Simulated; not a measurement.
## SnO2 (Cassiterite): band gap by G0W0 on HSE06

How far does one-shot GW move the HSE06 gap of SnO2 (Cassiterite)?

Program: an electronic-structure code. Level of theory: HSE06, then G0W0 on it, plane waves, PAW. Results are calculated unless marked as measured.

**What was measured.**

- Gap 3.6 eV: experimental gap quoted from earlier work; bulk crystal (quoted in “Study on the Photocatalytic Properties of Flower-Shaped SnO2”, 2022, pmc:9565917).

This is a report of a sequence of runs, with most program output left out.

In doubt: masses and optical values from hybrid runs of this build are listed as unsure (step 3), which bears on the screening that GW takes from such a start.

## (1) The starting structure

It takes space group P4_2/mnm (No. 136, tetragonal). The conventional cell has a = 4.738 Å, b = 4.738 Å, c = 3.187 Å, α = 90.00°, β = 90.00°, γ = 90.00°. Nearest to Sn lie 6 O at 2.05 to 2.06 Å. Nearest to O lie 3 Sn at 2.05 to 2.06 Å. Farther neighbours and most contacts between anions are not listed.

The cell and positions come from the Crystallography Open Database and are kept as given unless a step says otherwise. The default PAW set here is soft_2. Its files were made with PBE.

## (2) HSE06 levels on the mesh and at the corners of the zone

HSE06 mixes in a quarter of exact exchange at short range. Exchange couples all pairs of k points, which makes a full band path dear, so levels are read on the mesh and at chosen points.

This step: DFT, HSE06, plane waves, PAW.

Input file input.yaml:

```yaml
crystal:
  lattice:
    - [4.738, 0.0, 0.0]
    - [0.0, 4.738, 0.0]
    - [0.0, 0.0, 3.1865]
  atoms:
    - { symbol: Sn, position: [0.0, 0.0, 0.0] }
    - { symbol: Sn, position: [0.5, 0.5, 0.5] }
    - { symbol: O, position: [0.3071, 0.3071, 0.0] }
    - { symbol: O, position: [0.1929, 0.8071, 0.5] }
    - { symbol: O, position: [0.6929, 0.6929, 0.0] }
    - { symbol: O, position: [0.8071, 0.1929, 0.5] }
kpoints:
  mp_grid: { grid: [4, 4, 4] }
  band_path:
    path:
      - [0.0, 0.0, 0.0]
      - [0.0, 0.5, 0.0]
      - [0.5, 0.5, 0.0]
      - [0.0, 0.0, 0.5]
      - [0.0, 0.5, 0.5]
      - [0.5, 0.5, 0.5]
    npoints: 1
hamiltonian:
  xc: hse06
scf:
  occupations: { method: fixed }
  n_extra_bands: 6
output:
  eigenvalues: true
```

Command:

```console
dft run input.yaml --threads 3 --pin off --max-ram 64512MiB --backend cuda --events-out ev --progress --plain --runs-dir out --devices 1 --max-vram 24GiB  # rebuilt from the run's record
```

Run time: 21 s. Hardware: 1 × NVIDIA H100 80GB HBM3 (shared by 3 runs) with 3 threads of AMD EPYC 7R13 (Zen 3), shared host; peak memory 1.3 GiB.

This step gave:

* gap: 3.041 eV
* valence top at: Γ
* conduction bottom at: Γ
* least direct gap: 3.041 eV
* exact-exchange fraction: 0.25

The gap is direct, at Γ.

## (3) G0W0 on the 4×4×6 mesh

G0W0 replaces the xc potential by the self-energy, built once from these orbitals. Only a window of levels is corrected, while the sums run over the empty bands that the input names.

This step: G0W0 on HSE06, plane waves, PAW.

input.yaml, the sections that differ from step 2:

```yaml
kpoints:
  mp_grid: { grid: [4, 4, 6] }
scf:
  occupations: { method: fixed }
gw:
  n_empty_bands: 566
  ecut_chi: 230.0
  qp_bands: [v2, c2]
  qp_kpoints: band_edges
  screening: { model: contour_deformation }
# crystal, hamiltonian: as in step 2
# output: removed
```

The job ended after 97 s (1 × NVIDIA H100 80GB HBM3 (shared by 3 runs) with 3 threads; peak memory 3.1 GiB).

Numbers from this step:

| Item | Value |
| --- | --- |
| bands summed | 592 |
| RPA ε∞ on this mesh (eigenvalues) | 3.315, 3.315, 3.620 |
| plane waves in the screening matrix | 563 |
| q-points in the mesh | 96 |
| G0W0 gap on the mesh | 3.756 eV |
| k of the valence top | 0, 0, 0 |
| k of the conduction bottom | 0, 0, 0 |
| starting gap on the mesh | 3.040 eV |
| Z at the valence top | 0.7889 |
| Z at the conduction bottom | 0.8524 |
| least direct G0W0 gap on the computed points | 3.756 eV |

The gap on the mesh goes from 3.04 eV to 3.76 eV, a correction of +0.72 eV. Between the two edge states, bare exchange in place of the xc potential would open the gap by 8.79 eV, and correlation takes back 8.07 eV.

Limits: finite bands, cutoff and mesh; no spin-orbit coupling. v1 is the top filled band, c1 the lowest empty one. Levels before and after the correction, in eV, zero at the valence-band top of each column:

```
       conduction bottom  valence top
HSE06               3.04         0.00
 G0W0               3.76         0.00
```

```
       level  occupation  energy (eV)
HSE06   Γ v2           2       -0.714
HSE06   Γ v1           2        0.000
HSE06   Γ c1           0        3.040
HSE06   Γ c2           0        8.197
 G0W0   Γ v2           2       -0.710
 G0W0   Γ v1           2        0.000
 G0W0   Γ c1           0        3.756
 G0W0   Γ c2           0        8.992
```

The parts of the quasiparticle energy at the two band edges (eV; QP = start + Σx + Σc − Vxc):

```
 run               edge  start      Σx     Σc     Vxc     Z     QP
G0W0        valence top   8.18  -27.19   4.37  -22.49  0.79   7.85
G0W0  conduction bottom  11.22  -13.65  -3.70  -17.74  0.85  11.61
```

For a hybrid start, Vxc holds its share of exact exchange.

## (4) Summary of results

```
HSE06 gap            : 3.04 eV, direct
G0W0 gap on the mesh : 3.76 eV, from k = Γ to k = Γ
GW settings          : 4×4×6 mesh, 566 empty bands, screening to 230 eV
known limits         : not at the basis limit; no spin-orbit coupling
```

What this shows: The correction moves the gap on the mesh from 3.04 eV to 3.76 eV (+0.72 eV): the valence edge shifts by −0.33 eV and the conduction edge by +0.39 eV on the run's own scale. Z is 0.79 and 0.85 at the edges, as usual for well-defined quasiparticles. The GW step took 97 s, about 4.5 times the 21 s of the HSE06 step. Bands and cutoff are finite, so the gap is not at the basis limit. The miss can reach some tenths of an eV and take either sign; the mesh is an error of its own. Against experiment, by G0W0@HSE06: the gap of 3.76 eV lies +0.16 eV from the measured 3.6 eV (kind not stated, quoted 2022). The calculation has static nuclei and no excitons; a measured gap holds zero-point and thermal motion, which mostly lowers it. The many-body steps are scalar-relativistic: spin-orbit coupling is not in them.

[Paths, hosts, dates, memory and timing lines, banners, echoed tables and standing remarks are left out of the program output.]

[Logs are printed without paths, hosts, clocks, repeated set-up lines and the standing remarks that a program may print on its own settings, such as how far it seeks lower states.]

[Runs of the session that timed out or met a known fault of the program may be left out.]

[Cells called generated may have been cut or substituted from an entry of the Crystallography Open Database or the Materials Project.]

[Hosts, paths, dates, database ids (printed as entryN), source tags and the programs' standing remarks are cut or masked in the printed files.]
